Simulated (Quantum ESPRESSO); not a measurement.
# Bands by layer and vacuum level of the (110) face of bcc Ta (6-atom slab), part 4 of 5

How far below the vacuum do the levels of the (110) face of bcc Ta (6-atom slab) lie, and where along the normal do they sit? Spin–orbit coupling is left out of the bands unless a step names it.

Quantum ESPRESSO 7.5; DFT, PBEsol, plane waves, ultrasoft GBRV pseudopotentials, scalar-relativistic.

So far. Step 2 (The crystal that the slab is cut from): The run ends at a pressure of -4.35 GPa.

**6. Projected DOS and spectra (continued)**

Sums over each group's atoms; left-over states aren't shared out by site. Site centres, by row:

```csv
group,element,shell,occupied states,centre of occupied part (eV),centre up to the window's top (eV)
layer 1,Ta,6s,0.506,-3.793,-3.475
layer 1,Ta,6p,0.7417,-2.427,-1.399
layer 1,Ta,5d,3.745,-1.613,-1.133
layer 2,Ta,6s,0.4232,-4.519,-4.41
layer 2,Ta,6p,0.8409,-2.805,-2.294
layer 2,Ta,5d,3.722,-1.912,-1.539
layer 3,Ta,6s,0.425,-4.369,-4.237
layer 3,Ta,6p,0.8414,-2.65,-2.113
layer 3,Ta,5d,3.725,-1.728,-1.382
middle,Ta,6s,0.425,-4.369,-4.237
middle,Ta,6p,0.8414,-2.65,-2.113
middle,Ta,5d,3.725,-1.728,-1.382
other layers,Ta,6s,0.9292,-4.124,-3.888
other layers,Ta,6p,1.583,-2.628,-1.819
other layers,Ta,5d,7.467,-1.762,-1.327
```

Recipe: projected DOS times atomic cross section and asymmetry factor (linear light, 54.7° from the polarisation), occupied states only, Fermi edge at 300 K, a Lorentzian width of 0.2 eV growing by 0.08 eV per eV of binding energy, and a resolution of 0.3 eV. Each atom is damped by exp[−depth/(λ cos θ)], θ = 0° from the normal, λ from the universal curve. The files freeze Ta 4f, so the spectra stop above those lines. Curves are cut 10 eV under the photon energy, above any shell that the free atom's threshold puts out of reach, or at the lower edge of the window: 9.5 eV at 21.2 eV, 9.5 eV at 150 eV, 9.5 eV at 250 eV, 9.5 eV at 1486.7 eV and 9.5 eV at 8047.8 eV. Matrix elements of the solid and inelastic losses aren't modelled, nor non-dipole terms, which matter above 3 keV.

How the area divides among the shells (%):

```csv
shell,21.2 eV,150 eV,250 eV,1486.7 eV,8047.8 eV
Ta 6s,0.1,6.6,6.2,2.1,7.6
Ta 6p,0.9,3.4,3.1,1.5,4.2
Ta 5d,99.0,90.0,90.6,96.4,88.3
```

At the Fermi level the DOS is 7.93 states/eV a cell, and on the broadened curves Ta 5d holds 77 % of the total there.

**7. Bands by layer**

The bands are solved at chosen points on the fixed potential, and their plane-wave coefficients give each state's share by layer.

The input, bands.in:

```
&control
  calculation = 'bands'
  prefix = 'pes'
  outdir = './tmp'
  pseudo_dir = './pp'
  verbosity = 'high'
/
&system
  ibrav = 0
  nat = 6
  ntyp = 1
  ecutwfc = 40.0
  ecutrho = 200.0
  occupations = 'smearing'
  nbnd = 47
  smearing = 'fd'
  degauss = 0.00367
/
&electrons
  conv_thr = 3.6e-08
  mixing_beta = 0.3
  electron_maxstep = 120
  mixing_mode = 'local-TF'
  diago_full_acc = .true.
/
ATOMIC_SPECIES
Ta 180.9479 ta_pbesol_v1.uspp.F.UPF
CELL_PARAMETERS angstrom
 2.860100680 0.000000000 0.000000000
 -3.813466620 2.696528660 0.000000000
 0.000000000 0.000000000 24.676310860
ATOMIC_POSITIONS crystal
Ta 1.000000000 1.000000000 0.733027300
Ta 1.000000000 0.500000000 0.643373880
Ta 1.000000000 1.000000000 0.547317900
Ta 1.000000000 0.500000000 0.452682100
Ta 1.000000000 1.000000000 0.356626120
Ta 1.000000000 0.500000000 0.266972700
K_POINTS crystal
40
 0.50000000 0.00000000 0.00000000 1
 0.45833333 0.00000000 0.00000000 1
 0.41666667 0.00000000 0.00000000 1
 0.37500000 0.00000000 0.00000000 1
 0.33333333 0.00000000 0.00000000 1
 0.29166667 0.00000000 0.00000000 1
 ! [... 32 more points ...]
 0.05000000 0.05000000 0.00000000 1
 0.02500000 0.02500000 0.00000000 1
```

Command:

```console
> OMP_NUM_THREADS=1 mpirun -n 4 pw.x -nk 4 -in bands.in > bands.out
```

Log:

```text
[banner, memory and clock lines left out]
Program PWSCF v.7.5 starts

          URL

     Atomic positions and unit cell read from directory:
     ./tmp/pes.save/

     Message from routine setup:
     using ibrav=0 with symmetry is DISCOURAGED, use correct ibrav instead

     G-vector sticks info

     bravais-lattice index     =            0
     lattice parameter (alat)  =       5.4048  a.u.
     unit-cell volume          =    1284.2903 (a.u.)^3
     number of atoms/cell      =            6
     number of atomic types    =            1
     number of electrons       =        78.00
     number of Kohn-Sham states=           47
     kinetic-energy cutoff     =      40.0000  Ry
     charge density cutoff     =     200.0000  Ry
     Exchange-correlation= SLA  PW   PSX  PSC
                           (   1   4  10   8   0   0   0)

     celldm(1)=   5.404807  celldm(2)=   0.000000  celldm(3)=   0.000000
     celldm(4)=   0.000000  celldm(5)=   0.000000  celldm(6)=   0.000000

     crystal axes: (cart. coord. in units of alat)
               a(1) = (   1.000000   0.000000   0.000000 )
               a(2) = (  -1.333333   0.942809   0.000000 )
               a(3) = (   0.000000   0.000000   8.627777 )

     reciprocal axes: (cart. coord. in units 2 pi/alat)
               b(1) = (  1.000000  1.414213 -0.000000 )
               b(2) = (  0.000000  1.060660  0.000000 )
               b(3) = (  0.000000 -0.000000  0.115905 )

     PseudoPot. # 1 for Ta read from file:
     ./pp/ta_pbesol_v1.uspp.F.UPF
     Pseudo is Ultrasoft + core correction, Zval = 13.0
     Generated by new atomic code, or converted to UPF format
     Using radial grid of  921 points,  7 beta functions with:
                l(1) =   0
                l(2) =   0
                l(3) =   1
                l(4) =   1
                l(5) =   2
                l(6) =   2
                l(7) =   3
     Q(r) pseudized with  6 coefficients,  rinner =    1.300   1.300   1.300
                                                       1.300   1.300   1.300
                                                       1.300

     atomic species   valence    mass     pseudopotential
     Ta               13.00   180.94790     Ta( 1.00)

      4 Sym. Ops., with inversion, found ( 2 have fractional translation)

                                    s                        frac. trans.

      isym =  1     identity

 cryst.   s( 1) = (     1          0          0      )
                  (     0          1          0      )
                  (     0          0          1      )

 cart.    s( 1) = (  1.0000000  0.0000000  0.0000000 )
                  (  0.0000000  1.0000000  0.0000000 )
                  (  0.0000000  0.0000000  1.0000000 )

      isym =  2     180 deg rotation - cart. axis [0,0,1]

 cryst.   s( 2) = (    -1          0          0      )
                  (     0         -1          0      )
                  (     0          0          1      )

 cart.    s( 2) = ( -1.0000000 -0.0000000  0.0000000 )
                  (  0.0000000 -1.0000000  0.0000000 )
                  (  0.0000000  0.0000000  1.0000000 )

      isym =  3     inversion

 cryst.   s( 3) = (    -1          0          0      )    f =(  0.0000000 )
                  (     0         -1          0      )       (  0.5000000 )
                  (     0          0         -1      )       ( -0.0000000 )

 cart.    s( 3) = ( -1.0000000 -0.0000000  0.0000000 )    f =( -0.6666665 )
                  (  0.0000000 -1.0000000  0.0000000 )       (  0.4714045 )
                  (  0.0000000  0.0000000 -1.0000000 )       ( -0.0000000 )

      isym =  4     inv. 180 deg rotation - cart. axis [0,0,1]

 cryst.   s( 4) = (     1          0          0      )    f =( -0.0000000 )
                  (     0          1          0      )       (  0.5000000 )
                  (     0          0         -1      )       ( -0.0000000 )

 cart.    s( 4) = (  1.0000000  0.0000000  0.0000000 )    f =( -0.6666665 )
                  (  0.0000000  1.0000000  0.0000000 )       (  0.4714045 )
                  (  0.0000000  0.0000000 -1.0000000 )       ( -0.0000000 )

   Cartesian axes

     site n.     atom                  positions (alat units)
         1        Ta     tau(   1) = (  -0.3333330   0.9428090   6.3243961  )
         2        Ta     tau(   2) = (   0.3333335   0.4714045   5.5508864  )
         3        Ta     tau(   3) = (  -0.3333330   0.9428090   4.7221368  )
         4        Ta     tau(   4) = (   0.3333335   0.4714045   3.9056402  )
         5        Ta     tau(   5) = (  -0.3333330   0.9428090   3.0768906  )
         6        Ta     tau(   6) = (   0.3333335   0.4714045   2.3033809  )

   Crystallographic axes

     site n.     atom                  positions (cryst. coord.)
         1        Ta     tau(   1) = (  1.0000000  1.0000000  0.7330273  )
         2        Ta     tau(   2) = (  1.0000000  0.5000000  0.6433739  )
         3        Ta     tau(   3) = (  1.0000000  1.0000000  0.5473179  )
         4        Ta     tau(   4) = (  1.0000000  0.5000000  0.4526821  )
         5        Ta     tau(   5) = (  1.0000000  1.0000000  0.3566261  )
         6        Ta     tau(   6) = (  1.0000000  0.5000000  0.2669727  )

     number of k points=    40  Fermi-Dirac smearing, width (Ry)=  0.0037
                       cart. coord. in units 2pi/alat
        k(    1) = (   0.5000000   0.7071066   0.0000000), wk =   0.0500000
        k(    2) = (   0.4583333   0.6481811   0.0000000), wk =   0.0500000
        k(    3) = (   0.4166667   0.5892555   0.0000000), wk =   0.0500000
        k(    4) = (   0.3750000   0.5303300   0.0000000), wk =   0.0500000
        k(    5) = (   0.3333333   0.4714044   0.0000000), wk =   0.0500000
        k(    6) = (   0.2916667   0.4124789   0.0000000), wk =   0.0500000
        k(    7) = (   0.2500000   0.3535533   0.0000000), wk =   0.0500000
        k(    8) = (   0.2083333   0.2946278   0.0000000), wk =   0.0500000
        k(    9) = (   0.1666667   0.2357022   0.0000000), wk =   0.0500000
        k(   10) = (   0.1250000   0.1767767   0.0000000), wk =   0.0500000
        k(   11) = (   0.0833333   0.1178511   0.0000000), wk =   0.0500000
        k(   12) = (   0.0416667   0.0589256   0.0000000), wk =   0.0500000
        k(   13) = (   0.0000000   0.0000000   0.0000000), wk =   0.0500000
        k(   14) = (   0.0000000   0.0662913   0.0000000), wk =   0.0500000
        k(   15) = (   0.0000000   0.1325825   0.0000000), wk =   0.0500000
        k(   16) = (   0.0000000   0.1988738   0.0000000), wk =   0.0500000
[...]
cryst. coord.
[...]
k(   33) = (   0.2000000   0.2000000   0.0000000), wk =   0.0500000
        k(   34) = (   0.1750000   0.1750000   0.0000000), wk =   0.0500000
        k(   35) = (   0.1500000   0.1500000   0.0000000), wk =   0.0500000
        k(   36) = (   0.1250000   0.1250000   0.0000000), wk =   0.0500000
        k(   37) = (   0.1000000   0.1000000   0.0000000), wk =   0.0500000
        k(   38) = (   0.0750000   0.0750000   0.0000000), wk =   0.0500000
        k(   39) = (   0.0500000   0.0500000   0.0000000), wk =   0.0500000
        k(   40) = (   0.0250000   0.0250000   0.0000000), wk =   0.0500000

     Dense  grid:    61241 G-vectors     FFT dimensions: (  25,  40, 216)

     Smooth grid:    43831 G-vectors     FFT dimensions: (  24,  36, 192)

     Dynamical RAM for                 wfc:       3.94 MB

     Dynamical RAM for     wfc (w. buffer):       3.94 MB

     Dynamical RAM for           str. fact:       0.93 MB

     Dynamical RAM for           local pot:       0.00 MB

     Dynamical RAM for          nlocal pot:      12.56 MB

     Dynamical RAM for                qrad:       2.12 MB

     Dynamical RAM for          rho,v,vnew:       7.75 MB

     Dynamical RAM for           G-vectors:       3.84 MB

     Dynamical RAM for          h,s,v(r/c):       0.40 MB

     Dynamical RAM for          <psi|beta>:       0.11 MB

     Dynamical RAM for                 psi:       7.87 MB

     Dynamical RAM for                hpsi:       7.87 MB

     Dynamical RAM for                spsi:       7.87 MB

     Dynamical RAM for      wfcinit/wfcrot:       7.92 MB

     Dynamical RAM for           addusdens:      84.33 MB

     The potential is recalculated from file :
     ./tmp/pes.save/charge-density

     negative rho (up, down):  5.798E-01 0.000E+00
     Starting wfcs are   78 randomized atomic wfcs

     Band Structure Calculation
     Davidson diagonalization with overlap

     Computing kpt #:     1  of    10 on this pool

     Computing kpt #:     2  of    10 on this pool

     Computing kpt #:     3  of    10 on this pool

     Computing kpt #:     4  of    10 on this pool

     Computing kpt #:     5  of    10 on this pool
     c_bands:  1 eigenvalues not converged

     Computing kpt #:     6  of    10 on this pool

     Computing kpt #:     7  of    10 on this pool

     Computing kpt #:     8  of    10 on this pool

     Computing kpt #:     9  of    10 on this pool

     Computing kpt #:    10  of    10 on this pool

     ethr =  4.62E-11,  avg # of iterations = 55.8

     End of band structure calculation

          k = 0.5000 0.7071 0.0000 (  5390 PWs)   bands (ev):

   -58.7991 -58.7991 -58.4339 -58.4173 -58.3946 -58.3683 -25.8580 -25.8570
   -25.5881 -25.5090 -25.4826 -25.4808 -25.4761 -25.4672 -25.4209 -25.3215
   -25.2064 -25.1494 -25.0758 -24.9694 -24.9082 -24.8821 -24.7075 -24.5510
     4.3601   4.8104   4.8342   4.8936   5.0618   5.2983   5.4586   5.5196
     6.1696   7.1828   7.4542   7.6952   8.8599   8.8752  10.4212  10.4983
    10.6512  10.7130  10.8788  11.2624  12.0211  12.2384  12.6320

          k = 0.4583 0.6482 0.0000 (  5404 PWs)   bands (ev):

   -58.8001 -58.8001 -58.4339 -58.4182 -58.3964 -58.3708 -25.8396 -25.8389
   -25.5695 -25.4988 -25.4948 -25.4922 -25.4747 -25.4736 -25.4054 -25.3068
   -25.2092 -25.1783 -25.0425 -25.0111 -24.9029 -24.8643 -24.6975 -24.5630
     4.5155   4.9480   4.9670   4.9719   5.1919   5.3643   5.6129   5.6680
     6.2134   7.1367   7.4610   7.5534   8.4935   8.8102   9.7645  10.3843
    10.6826  10.7199  11.0766  11.3834  12.1341  12.4585  12.4940

          k = 0.4167 0.5893 0.0000 (  5442 PWs)   bands (ev):

   -58.8031 -58.8031 -58.4340 -58.4211 -58.4016 -58.3784 -25.7860 -25.7854
   -25.5310 -25.5271 -25.5152 -25.4937 -25.4873 -25.4432 -25.3593 -25.2633
   -25.2278 -25.2100 -25.0482 -25.0088 -24.9305 -24.8096 -24.6820 -24.5979
     4.9573   5.2049   5.2770   5.3742   5.5384   5.5583   6.0437   6.0764
     6.3375   7.0326   7.2465   7.4703   7.8488   8.6506   8.9183  10.0707
    10.1518  10.2184  11.2375  12.0053  12.2567  12.4794  12.7512

          k = 0.3750 0.5303 0.0000 (  5424 PWs)   bands (ev):

   -58.8084 -58.8084 -58.4347 -58.4260 -58.4100 -58.3906 -25.7006 -25.7001
[...]
9.6517   9.6991  10.7516  12.1997  12.3226  12.5217  12.6079

          k = 0.3333 0.4714 0.0000 (  5456 PWs)   bands (ev):

[...]
9.2543   9.2649  10.0890  11.3104  11.8055  12.2797  12.5551

          k = 0.2917 0.4125 0.0000 (  5490 PWs)   bands (ev):

[...]
8.9784   8.9867   9.5614  10.6682  11.3901  11.9132  12.3060

          k = 0.2500 0.3536 0.0000 (  5520 PWs)   bands (ev):

[...]
8.8628   8.9309   9.1528  10.3356  11.2915  11.3093  11.8136

          k = 0.2083 0.2946 0.0000 (  5500 PWs)   bands (ev):

[...]
8.8334   8.8513   9.2458  10.3957  10.6681  11.2047  11.4582

          k = 0.1667 0.2357 0.0000 (  5504 PWs)   bands (ev):

[...]
8.6468   8.8703   9.9669  10.0929  10.6193  10.8125  11.7768

          k = 0.1250 0.1768 0.0000 (  5497 PWs)   bands (ev):

[...]
8.8584   8.9276   9.6342  10.1290  10.8451  11.1800  11.3917

          k = 0.0833 0.1179 0.0000 (  5515 PWs)   bands (ev):

[...]
9.0202   9.2661   9.4654   9.7688  10.5965  11.6726  11.6807

          k = 0.0417 0.0589 0.0000 (  5549 PWs)   bands (ev):

[...]
9.1690   9.3691   9.5750   9.8834  10.1215  11.2442  11.8511

          k = 0.0000 0.0000 0.0000 (  5563 PWs)   bands (ev):

[...]
9.1681   9.4302   9.6264   9.8971  10.0609  11.0447  11.7573

          k = 0.0000 0.0663 0.0000 (  5555 PWs)   bands (ev):

[...]
9.2372   9.3816   9.5425   9.8690  10.0176  11.1394  11.6334

          k = 0.0000 0.1326 0.0000 (  5520 PWs)   bands (ev):

[...]
9.0461   9.3478   9.5613   9.6296  10.3349  11.3020  11.4878

          k = 0.0000 0.1989 0.0000 (  5508 PWs)   bands (ev):

[...]
8.6952   8.8381   9.9641   9.9659  10.8389  11.4287  11.5493

[...]
k = 0.2000 0.4950 0.0000 (  5477 PWs)   bands (ev):

[...]
8.8854   8.9125  10.0483  10.0966  10.9451  11.7333  12.3713

          k = 0.1750 0.4331 0.0000 (  5475 PWs)   bands (ev):

[...]
8.8071   8.9326   9.9227  10.2636  11.2346  11.9464  12.3070

          k = 0.1500 0.3712 0.0000 (  5491 PWs)   bands (ev):

[...]
8.4123   8.7518   9.8872  10.3703  11.3447  11.5731  11.8884

          k = 0.1250 0.3094 0.0000 (  5489 PWs)   bands (ev):

[...]
8.3905   8.6660  10.0286  10.4590  11.0294  11.0690  11.7937

          k = 0.1000 0.2475 0.0000 (  5490 PWs)   bands (ev):

[...]
8.5481   8.7183  10.1227  10.3347  10.6633  11.1870  11.6142

          k = 0.0750 0.1856 0.0000 (  5494 PWs)   bands (ev):

[...]
8.8220   8.9655   9.6781  10.0121  11.0060  11.1918  11.6125

          k = 0.0500 0.1237 0.0000 (  5519 PWs)   bands (ev):

[...]
-24.6752 -24.6619 -24.5724 -24.5719 -24.5524 -24.5404 -24.5167 -24.4976
     1.3663   1.9127   2.8568   3.8780   4.4539   4.6733   6.9470   7.0358
     7.4763   7.7023   7.9181   8.0916   8.3262   8.5561   8.7060   8.9759
     9.0254   9.3116   9.5191   9.7107  10.4898  11.5567  11.8365

          k = 0.0250 0.0619 0.0000 (  5549 PWs)   bands (ev):

   -58.8992 -58.8992 -58.5424 -58.5185 -58.4891 -58.4566 -25.7647 -25.7397
   -25.4118 -25.1275 -25.0794 -25.0202 -24.8337 -24.8335 -24.7896 -24.7863
   -24.6638 -24.6125 -24.5455 -24.5292 -24.5279 -24.5127 -24.4748 -24.4685
     0.9860   1.5514   2.5121   3.5175   4.0578   4.2768   6.9858   7.0955
     7.5721   7.9321   8.1069   8.2141   8.6913   8.7249   8.7834   9.0984
     9.1867   9.3867   9.5666   9.9015  10.0815  11.2056  11.8018

     XML data file, pseudopotentials, collected wavefunctions

                                        0.00s GPU  (     513 calls)
```

Run time: 57 s. Hardware: 4 MPI ranks of Arm Neoverse V2, shared host.

A(k,E), total over k along the path and E. Zero: Fermi level.

Ten even steps from '_' (0.0 eV⁻¹) to '@' (8.4 eV⁻¹), each cell a mean:
```
--::..::--::....::::::..__::==::::==--::..::::....::::::::__
**......::--..____::..______----++++..::....::..____....____
----....::::........____::____------==::::::--..........__..
..::::____::--==--::__::::::__::....::::::....--====--____--
__..--::::..++**++____..::..__..::::....______--****::__..::
--::..++==++**####==..==::--::----======++::--**####**__--::
....::::--++====++%%%%------++==::::--==++****++====##@@==--
....--##**++++====##%%::..--##----::::++++%%**++====++@@==..
====**##%%**--::--==##@@**%%@@++------++******==::--==++@@##
..::==**%%++----::::::==**==--++::::++**++======--::::::--++
..--##--....________________..----------::::________________
::++%%--::..________::..____::==++==++==::::::________....__
**##::--..--______..::::----::::++##**##==::..________::::--
%%==__..::__..____::..::----==::....::__--......____::..::--
::______....::..::....++++++----::::______--..::....::..--++
________..__::--::..::::..______::..______......--::..::--..
__________::..::....::______________________....::......____
__________....__....________________________....____....____
__________........::________________________............____
__________....__....__________________________..____::______
____________::....____________________________..::..________
____________......______________________________....________
```
Columns: k along the path (Å⁻¹) from 0 to 7.16 (not evenly spaced); rows upwards: E (eV) from -7.7 to 2.86.

A(k,E), top over k along the path and E. Zero: Fermi level.

Ten even steps from '0' (0.01 eV⁻¹) to '9' (2.96 eV⁻¹), each cell a mean:
```
320232112231033124311221123220
610023100220003254110121001200
341022111210200433422231211201
122002354202220211222213554003
014221555001210122110003662012
221644666413231344556236666032
012236445773334422344665446843
213875545782136321145865445941
445665223468789423345663234587
124685433323543622564344333225
137311000000001333432200000000
148321000011002354542220000110
682212000122332256664210000223
830120000222344212203121002123
200011202114543222000212012135
000010232122000010000111331121
000002121120000000000010211100
000001101100000000000011001100
000001111200000000000011111000
000000101100000000000002001000
000000121000000000000001220000
000000011000000000000000110000
```
Columns: k along the path (Å⁻¹) from 0 to 7.16 (not evenly spaced); rows upwards: E (eV) from -7.7 to 2.86.

[end of part 4 of 5]

[Logs are printed without paths, hosts, clocks, repeated set-up lines and the standing remarks that a program may print on its own settings, such as how far it seeks lower states.]

[Hosts, paths, dates, database ids (printed as entryN), source tags and the programs' standing remarks are cut or masked in the printed files.]

[Maps of the electrostatic potential energy from the unnamed code leave out the sawtooth potential of an applied field or a dipole correction, so their vacuum need not be flat; work functions include it.]
